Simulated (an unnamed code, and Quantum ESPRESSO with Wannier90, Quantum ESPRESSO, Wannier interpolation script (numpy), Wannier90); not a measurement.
## Do two codes agree on the Hall response of BiSb?

Aim: run one cell of BiSb through two programs and see how far the Hall conductivities agree.

Method: PBE, plane waves, spinors with spin–orbit coupling; Wannier interpolation, in the unnamed code, and Quantum ESPRESSO with Wannier90.

## (1) The structure

The structure is trigonal, space group R3m (No. 160). Conventional cell: a = 4.453 Å, b = 4.453 Å, c = 11.925 Å, α = 90.00°, β = 90.00°, γ = 120.00°. Sb has 3 Bi at 3.01 Å nearest. Nearest to Bi lie 3 Sb at 3.01 Å. Farther neighbours are not listed.

The cell is taken from the Materials Project. The cell comes from a database of computed structures and need not be a phase that has been made.

## (2) The state with spin–orbit coupling, the unnamed code

A spin Hall current needs spin–orbit coupling here, so the states are spinors from the start. The run fixes the density and the energy scale for the windows of the Wannier step. A path through the zone is solved too, as a test for the model.

input.yaml reads:

```yaml
crystal:
  lattice:
    - [2.226295638, 1.2853523859, 3.97514957]
    - [-2.226295638, 1.2853523859, 3.97514957]
    - [0.0, -2.5707047717, 3.97514957]
  atoms:
    - { symbol: Sb, position: [0.76803116, 0.76803116, 0.76803116] }
    - { symbol: Bi, position: [0.23196749, 0.23196749, 0.23196749] }
kpoints:
  mp_grid: { grid: [6, 6, 6] }
  band_path:
    path:
      - [0.0, 0.0, 0.0]
      - [0.5, 0.5, 0.5]
      - [0.7636311778, 0.2363688222, 0.5]
      - [0.5, -0.2363688222, 0.2363688222]
      - [0.5, 0.0, 0.0]
      - [0.0, 0.0, 0.0]
    npoints: 15
scf:
  occupations: { method: fermi_dirac, width: 0.05 }
  n_extra_bands: 8
  max_iter: 120
hamiltonian:
  xc: pbe
magnetization:
  noncollinear: true
  spin_orbit: true
output:
  write_bands: true
  eigenvalues: true
checkpoint:
  write: ck
```

The run is started by

```
$ dft run input.yaml --threads 2 --pin off --max-ram 6144MiB --backend cpu --events-out ev --progress --plain --runs-dir out
```

Numbers of over 12 decimals in the logs are rounded to 6 here.

The log of the run:

```text
scf.n_extra_bands = 8 over 30 filled bands (N_el = 30.0): the run solves 38 bands
Engine: dft, aarch64-unknown-linux-gnu
Pseudopotentials: kind: paw_fr
Pseudopotential: Sb, paw_fr, valence charge 15, recommended cutoff 420 eV (normal), Sb.paw#standard-fr
Pseudopotential: Bi, paw_fr, valence charge 15, recommended cutoff 420 eV (normal), Bi.paw#standard-fr
Functional definition: PBE
[...]
k-point 0: bands = [... 26 lower, 8.0594, 8.0594, 8.3342, 8.3342, 10.6227, 10.6227, 12.0877, 12.0877, ... 4 higher]
  k-point 1: bands = [... 26 lower, 7.9934, 8.0564, 8.2727, 8.2903, 10.3006, 10.3051, 11.3983, 11.7292, ... 4 higher]
  k-point 2: bands = [... 26 lower, 7.7804, 7.8259, 8.5034, 8.5598, 9.4708, 9.5974, 10.2647, 10.6104, ... 4 higher]
  k-point 31: bands = [... 26 lower, 8.4182, 8.4182, 8.7701, 8.7701, 9.4760, 9.4760, 10.3254, 10.3254, ... 4 higher]
[key lines of the parts left out:]
SCF converged after 8 iterations
Magnetization: |M| = 0.0000 μB,  M = (+0.0000, +0.0000, +0.0000) μB
Free energy (F): -18925.298996 eV
Fermi energy:    9.145154 eV
```

Elapsed: 21 s, on 2 threads of Arm Neoverse V2, shared host; peak memory 0.67 GiB.

Numbers from this step:

```yaml
fermi_energy: 9.145 eV
```

The run, held to time reversal, converged; its Fermi energy lies at 9.15 eV on this program's zero.

## (3) The Wannier set

Hall sums need up to millions of k-points, far too many to solve directly. Wannier functions carry the Hamiltonian from a coarse mesh to any point. States in the frozen window are kept exactly on the mesh, and the wide outer window gives the s and p orbitals states to project on.

Trial orbitals: Sb 5s, Sb 5p, Bi 6s and Bi 6p (16 spinor functions). The windows are counted from the Fermi energy of the run before: outer to 10.8 eV above it, frozen to 0.9 eV.

input.yaml, the sections that differ from step 2:

```yaml
kpoints:
  mp_grid: { grid: [6, 6, 6] }
checkpoint:
  read: ck
output:
  wannier:
    kmesh: [4, 4, 4]
    projections:
      - { species: Sb, l: s, shell: 5 }
      - { species: Sb, l: p, shell: 5 }
      - { species: Bi, l: s, shell: 6 }
      - { species: Bi, l: p, shell: 6 }
    seedname: w
    disentanglement:
      window: [-3.53, 19.98]
      frozen_window: [-3.53, 10.03]
      conv_tol: 1.0e-07
      mix: 1.0
    minimise: true
    conv_tol: 1.0e-05
    max_iter: 1500
    write_tb: true
# crystal, scf, hamiltonian, magnetization: as in step 2
```

The log of the run:

```text
[...]
Crystal: 2 atoms, lattice volume = 68.251 Å³
Basis set: ecut = 420 eV, 1321 PW (Γ)
Bands: 38, of which v1, the nominal top of the filled ones, is band 30 counted from 1 (29 counted from 0)
Symmetry: 6 space group operations + 6 with time reversal
[...]
k-points: 32 of 216 (time reversal used)
Projection manifold: j_resolved (fully-relativistic pseudo-atomic orbitals)
[...]
k-point 2: bands = [... 26 lower, 7.7804, 7.8259, 8.5035, 8.5598, 9.4708, 9.5974, 10.2647, 10.6105, ... 4 higher]
  k-point 31: bands = [... 26 lower, 8.4182, 8.4182, 8.7702, 8.7702, 9.4761, 9.4761, 10.3255, 10.3255, ... 4 higher]
Wannier search: line search 1 of at most 1500: gauge-dependent spread (as the search counts it) 10.9684612 Å², largest recent change 1.9e0 Å² and fall left 6.7e-3 Å² against conv_tol 1.0e-5 Å², 0 stops escaped
[key lines of the parts left out:]
SCF converged after 3 iterations
Magnetization: |M| = 0.0000 μB,  M = (+0.0000, +0.0000, +0.0000) μB
Free energy (F): -18925.298996 eV
Fermi energy:    9.145186 eV
```

The job ended after 32 s (2 threads; peak memory 0.7 GiB).

This step gave:

| Item | Value |
| --- | --- |
| gauge-invariant spread | 25.27 Å² |
| total spread | 30.40 Å² |
| line searches of the spread | 48 |
| subspace iterations | 22 |
| mean miss of frozen states between mesh points | 0.01341 eV |

The run warns that some states missed the solver's threshold; the test on the path below shows whether that reached the model.

## (4) Sums over the zone

Now the model is summed over the zone. Several meshes show the convergence; the finer ones use the symmetry of the state to skip equivalent points.

A script picks the subspace from the projections, lowers the spread by a short descent, and takes spin and orbital operators from the orthonormalised projections. Pairs of states closer than 0.02 eV are damped in the spin and orbital sums (the key broadening serves the optics alone). Meshes are rounded to multiples of the Wannier mesh, and the results are averaged over the point group, which imposes its zeros and equalities. The tops of the windows are set anew from the energies on the Wannier mesh. 

berry.in reads:

```
seed = w
model = projections
fermi_energy = 9.14515
temperature = 300
threads = 2
electrons = 10
meshes = 28 28 28  56 56 56  84 84 84
reduce_mesh = true
outer_window = -3.53 16.77
frozen_window = -3.53 10.28
subspace_iterations = 15
spread_steps = 150
start = atomic
broadening = 0.1
plane = -0.5 -0.5 -0.0  1 0 0  0 1 0
plane_points = 61
node_window = 0.2
node_mesh = 14
bands_file = bands.tsv
path = 0 0 0  0.5 0.5 0.5  0.76363118 0.23636882 0.5  0.5 -0.23636882 0.23636882  0.5 -0 0  0 0 0
check_window = 1.14
```

The run is started by

```
$ python berry.py berry.in
```

The log of the run:

```text
Wannier interpolation of Berry-phase quantities

 bands 50, functions 16, k-points 64 (4 4 4), neighbours 8
 states in the outer window: 18 to 26; frozen: 10 to 14
 subspace: Omega_I = 27.2566 A^2 after 15 iterations; least singular value of the projections 4.98e-01; spread descent 72 steps; share on the trial orbitals 0.9985
 total spread 33.7621 A^2
   n      centre (A)                     spread (A^2)
   1    0.0000    0.0589    9.8317     1.8477
   2    0.0000    0.0589    9.8317     1.8477
   3    0.0000    0.5455    8.7352     1.8286
   4    0.0000    0.5455    8.7352     1.8286
   5    0.0000    0.0637    9.1102     2.6519
   6    0.0000    0.0637    9.1102     2.6519
[...]
sums are averaged over 12 operations of the point group (6 with time reversal)
 Fermi level of the model for 10 electrons at 300 K: 9.1333 eV (-12 meV from the typed one)

 bands on the path within 1.14 eV of the Fermi level: miss against the run's own, r.m.s. 20.6 meV, largest 103 meV (593 levels)
 model ready after 5 s

 anomalous Hall conductivity at the Fermi level (S/cm)
   mesh            T = 0: yz          zx          xy    |  T: yz          zx          xy       seconds   points summed
   28   28   28          0.0         0.0         0.0  |         0.0         0.0         0.0       4.6     21952
   56   56   56          0.0         0.0         0.0  |         0.0         0.0         0.0       3.9     18432
   84   84   84          0.0         0.0         0.0  |         0.0         0.0         0.0      11.8     57024
 mesh 28 28 28: spin Hall z:xy x:yz y:zx    1102.2     700.0     627.4; orbital    -284.3     -20.7     -70.0; Nernst   0.000   0.000   0.000
 mesh 56 56 56: spin Hall z:xy x:yz y:zx    1106.0     674.6     540.0; orbital    -281.9     -28.4    -103.1; Nernst   0.000   0.000   0.000
 mesh 84 84 84: spin Hall z:xy x:yz y:zx    1107.9     688.3     559.3; orbital    -281.8     -43.5     -95.4; Nernst   0.000   0.000   0.000
 largest part removed by the averaging on the shifted mesh 28 28 28 (noise of model and mesh): ahc 92, shc 52, ohc 29

 at the Fermi level, T = 300 K: states below 10.000, density of states 0.195 /eV a cell
[...]
plasma energies xx yy zz (eV):    1.256    1.256    1.156
[...]
spin Hall conductivity ((hbar/e) S/cm); rows current, columns field
   x       -60.2        0.0        0.0
             0.0       60.2      688.3
             0.0     -559.3        0.0
   y         0.0       60.2     -688.3
            60.2        0.0        0.0
           559.3        0.0        0.0
   z         0.0     1107.9        0.0
         -1107.9        0.0        0.0
             0.0        0.0        0.0
 orbital (atom-centred) Hall conductivity ((hbar/e) S/cm); rows current, columns field
   x       -22.6        0.0        0.0
             0.0       22.6      -43.5
             0.0       95.4        0.0
   y         0.0       22.6       43.5
            22.6        0.0        0.0
           -95.4        0.0        0.0
   z         0.0     -281.8        0.0
           281.8        0.0        0.0
             0.0        0.0        0.0
 Berry curvature dipole D_ab:   0.0000  -0.1967   0.0000   0.1967   0.0000   0.0000   0.0000   0.0000   0.0000

[...]
curvature map on 61 x 61 points: largest |Omega| x y z (A^2)       35.4       16.2       14.7

 touching points of neighbouring bands within 0.2 eV: 7 found (1 s; the search isn't exhaustive)
    k (fractional)              lower band  E-EF (eV)  Chern number
   0.2954   0.2954   0.3783        9      -0.124 line or unresolved
  -0.0607  -0.0607  -0.4122       11       0.082 line or unresolved
  -0.2021  -0.2021  -0.4075        9      -0.102 line or unresolved
   0.0839   0.0839   0.4200       11       0.141 line or unresolved
   0.0182   0.4936   0.0181       11      -0.019 line or unresolved
   0.4936   0.0181   0.0180       11      -0.019 line or unresolved
   0.0117   0.0117   0.4946       11      -0.033 line or unresolved

 done after 26 s
```

Elapsed: 27 s, on 2 threads; peak memory 0.15 GiB.

The model follows the run's bands within 1.14 eV of the Fermi energy to 21 meV r.m.s. and 103 meV at worst, inside the 50 and 400 meV that were set as limits.

On the meshes from coarse to fine the spin Hall component z:xy at 300 K reads 1102, 1106 and 1108 (hbar/e) S/cm. The last step changes it by under 1 %, so at the Fermi energy the sum has settled for this model.

T = 300 K, mesh [84, 84, 84]; the frozen window ends at +1.1 eV, and values beyond are untested. Table of spin Hall conductivity by shift of the Fermi energy, zero at the neutral filling; values in (hbar/e) S/cm:

```
shift of the Fermi energy (eV)  z:xy  x:yz   y:zx
                         -1.50   407   333   81.4
                         -1.40   410   300   88.4
                         -1.30   481   281    123
                         -1.20   616   239   99.6
                         -1.10   808   130   64.2
                         -1.00   966  67.8   65.8
                         -0.90  1020  52.8    221
                         -0.80  1015  30.4    346
                         -0.65   869   132    400
                         -0.55   788   173    435
                         -0.45   764   238    468
                         -0.35   732   302    465
                         -0.25   707   336    463
                         -0.15   992   460    407
                         -0.05  1180   666    489
                          0.00  1108   688    559
                          0.05  1040   679    612
                          0.15  1013   640    636
                          0.25   966   588    569
                          0.35   809   516    468
                          0.45   673   445    350
                          0.55   568   381    209
                          0.65   543   304   29.3
                          0.80   379   282  -14.4
                          0.90   252   283   68.7
                          1.00   169   288    219
                          1.10   213   309    314
                          1.20   245   322    369
                          1.30   189   307    423
                          1.40   162   276    421
                          1.50   107   238    379
```

## (5) The state with spin–orbit coupling, Quantum ESPRESSO

The second program starts from the same cell.

scf.in reads:

```
&control
  calculation = 'scf', prefix = 'w', outdir = './tmp', pseudo_dir = './pseudo'
/
&system
  ibrav = 0, nat = 2, ntyp = 2
  ecutwfc = 68
  occupations = 'smearing', smearing = 'mp', degauss = 0.009996
  nbnd = 39
  noncolin = .true., lspinorb = .true.
/
&electrons
  conv_thr = 1e-09, mixing_beta = 0.7, mixing_mode = 'plain', electron_maxstep = 100
/
CELL_PARAMETERS angstrom
 2.22629564 1.28535239 3.97514957
 -2.22629564 1.28535239 3.97514957
 0.00000000 -2.57070477 3.97514957
ATOMIC_SPECIES
 Sb 1.0 Sb.upf
 Bi 1.0 Bi.upf
ATOMIC_POSITIONS crystal
 Sb 0.76803116 0.76803116 0.76803116
 Bi 0.23196749 0.23196749 0.23196749
K_POINTS automatic
 6 6 6 0 0 0
```

The run is started by

```
$ OMP_NUM_THREADS=1 mpirun -n 2 pw.x -nk 2 -in scf.in > scf.out
```

The log of the run:

```text
[excerpt: banner, timings and solver notes left out]
Program PWSCF v.7.5 starts
     bravais-lattice index     =            0
     lattice parameter (alat)  =       8.9459  a.u.
     unit-cell volume          =     460.5814 (a.u.)^3
     number of atoms/cell      =            2
     number of atomic types    =            2
     number of electrons       =        30.00
     number of Kohn-Sham states=           39
[...]
Called by electrons:
     Called by c_bands:
     Called by *egterg:
     Called by h_psi:
     General routines
     Parallel routines
=------------------------------------------------------------------------------=
   JOB DONE.
=------------------------------------------------------------------------------=
=------------------------------------------------------------------------------=
   JOB DONE.
=------------------------------------------------------------------------------=
[key lines of the parts left out:]
!    total energy              =    -345.64138470 Ry
the Fermi energy is     9.4143 ev
convergence has been achieved in   8 iterations
```

Numbers from this step:

| Quantity | Value |
| --- | --- |
| Fermi energy | 9.414 eV |

The run, held to time reversal, converged; its Fermi energy lies at 9.41 eV on this program's zero.

## (6) Non-self-consistent run

This interface needs every point of a uniform mesh, without symmetry, and many empty states for the outer window.

nscf.in reads:

```
&control
  calculation = 'nscf', prefix = 'w', outdir = './tmp', pseudo_dir = './pseudo', verbosity = 'low'
/
&system
  ibrav = 0, nat = 2, ntyp = 2
  ecutwfc = 68
  occupations = 'smearing', smearing = 'mp', degauss = 0.009996
  nbnd = 46
  noncolin = .true., lspinorb = .true.
  nosym = .true., noinv = .true.
/
&electrons
  conv_thr = 1e-09, mixing_beta = 0.7, mixing_mode = 'plain', electron_maxstep = 100, diago_full_acc = .true.
/
CELL_PARAMETERS angstrom
 2.22629564 1.28535239 3.97514957
 -2.22629564 1.28535239 3.97514957
 0.00000000 -2.57070477 3.97514957
ATOMIC_SPECIES
 Sb 1.0 Sb.upf
 Bi 1.0 Bi.upf
ATOMIC_POSITIONS crystal
 Sb 0.76803116 0.76803116 0.76803116
 Bi 0.23196749 0.23196749 0.23196749
K_POINTS crystal
64
 0.0000000000 0.0000000000 0.0000000000 0.01562500
 0.0000000000 0.0000000000 0.2500000000 0.01562500
 0.0000000000 0.0000000000 0.5000000000 0.01562500
 ... (the rest of the uniform mesh)
```

The run is started by

```
$ OMP_NUM_THREADS=1 mpirun -n 2 pw.x -nk 2 -in nscf.in > nscf.out
```

The log of the run:

```text
[excerpt: banner, timings and solver notes left out]
[banner, memory and clock lines left out]
     bravais-lattice index     =            0
     lattice parameter (alat)  =       8.9459  a.u.
     unit-cell volume          =     460.5814 (a.u.)^3
     number of atoms/cell      =            2
     number of atomic types    =            2
     number of electrons       =        30.00
     number of Kohn-Sham states=           46
     kinetic-energy cutoff     =      68.0000  Ry
     charge density cutoff     =     272.0000  Ry
[...]
-18.9485 -18.9485 -14.8539 -14.8534 -14.8446 -14.8446 -11.8778 -11.8778
   -11.8659 -11.8654 -11.8580 -11.8580  -2.6861  -2.6861   1.9620   1.9620
     7.3843   7.3843   8.6689   8.6689   8.7681   8.7707  10.2787  10.2787
    11.5598  11.5598  11.6164  11.6297  14.7202  14.7202  16.0464  16.0701
    16.0701  16.0743  18.3761  18.3761  18.8850  18.8850
     the Fermi energy is     9.2415 ev
     (compare with:     9.4143 eV, computed in scf)
     XML data file, pseudopotentials, collected wavefunctions
```

## (7) The interface to Wannier90

Overlaps between neighbouring points give spreads and the position operator; the spin matrices serve the spin current.

pw2wan.in reads:

```
&inputpp
  outdir = './tmp', prefix = 'w', seedname = 'w'
  write_mmn = .true., write_amn = .true., write_spn = .true., spn_formatted = .true.
/
```

The run is started by

```
$ OMP_NUM_THREADS=1 mpirun -n 2 pw2wannier90.x -in pw2wan.in > pw2wannier90.out
```

The log of the run:

```text
[excerpt: banner, timings and solver notes left out]
[banner, memory and clock lines left out]
     Reading nscf_save data
     ./tmp/w.save/
     IMPORTANT: XC functional enforced from input :
     Exchange-correlation= PBE
                           (   1   4   3   4   0   0   0)
     Any further DFT definition will be discarded
     Please, verify this is what you really want
     Reading collected, re-writing distributed wavefunctions
      Spin CASE ( non-collinear )
  Wannier mode is: standalone
  -----------------
  *** Reading nnkp
  -----------------
[...]
0.000000    0.000000    1.934767  1  1  1    1.000000
[... cut ...]
  *** Compute  A projections
  Number of local k points =       64
  AMN calculated
  ---------------
  *** Compute  M
  ---------------
  Number of local k points =       64
  MMN calculated
  ------------------
  *** Compute  Spin
  ------------------
  Number of local k points =       64
  SPIN calculated
  *** Orbital terms are not computed
  *** SHC terms are not computed
  ----------------
  *** Write bands
  ----------------
  *** Plot info is not printed
  *** Parity info is not printed
  ------------
  *** Stop pp
  ------------
     Internal routines:
     Internal routines:
```

[end of part 1 of 2]

[Logs and program files are shortened in this print: banners, set-up blocks, solver, clock and traceback lines can be left out without a mark of their own.]

[Logs are printed without paths, hosts, clocks, repeated set-up lines and the standing remarks that a program may print on its own settings, such as how far it seeks lower states.]

[Hosts, paths, dates, database ids (printed as entryN), source tags and the programs' standing remarks are cut or masked in the printed files.]

[Where a cell is said to come from a database of computed structures, the database is the Materials Project.]

[Lattice constants of own cells that a recipe calls measured were typed without a cited source.]
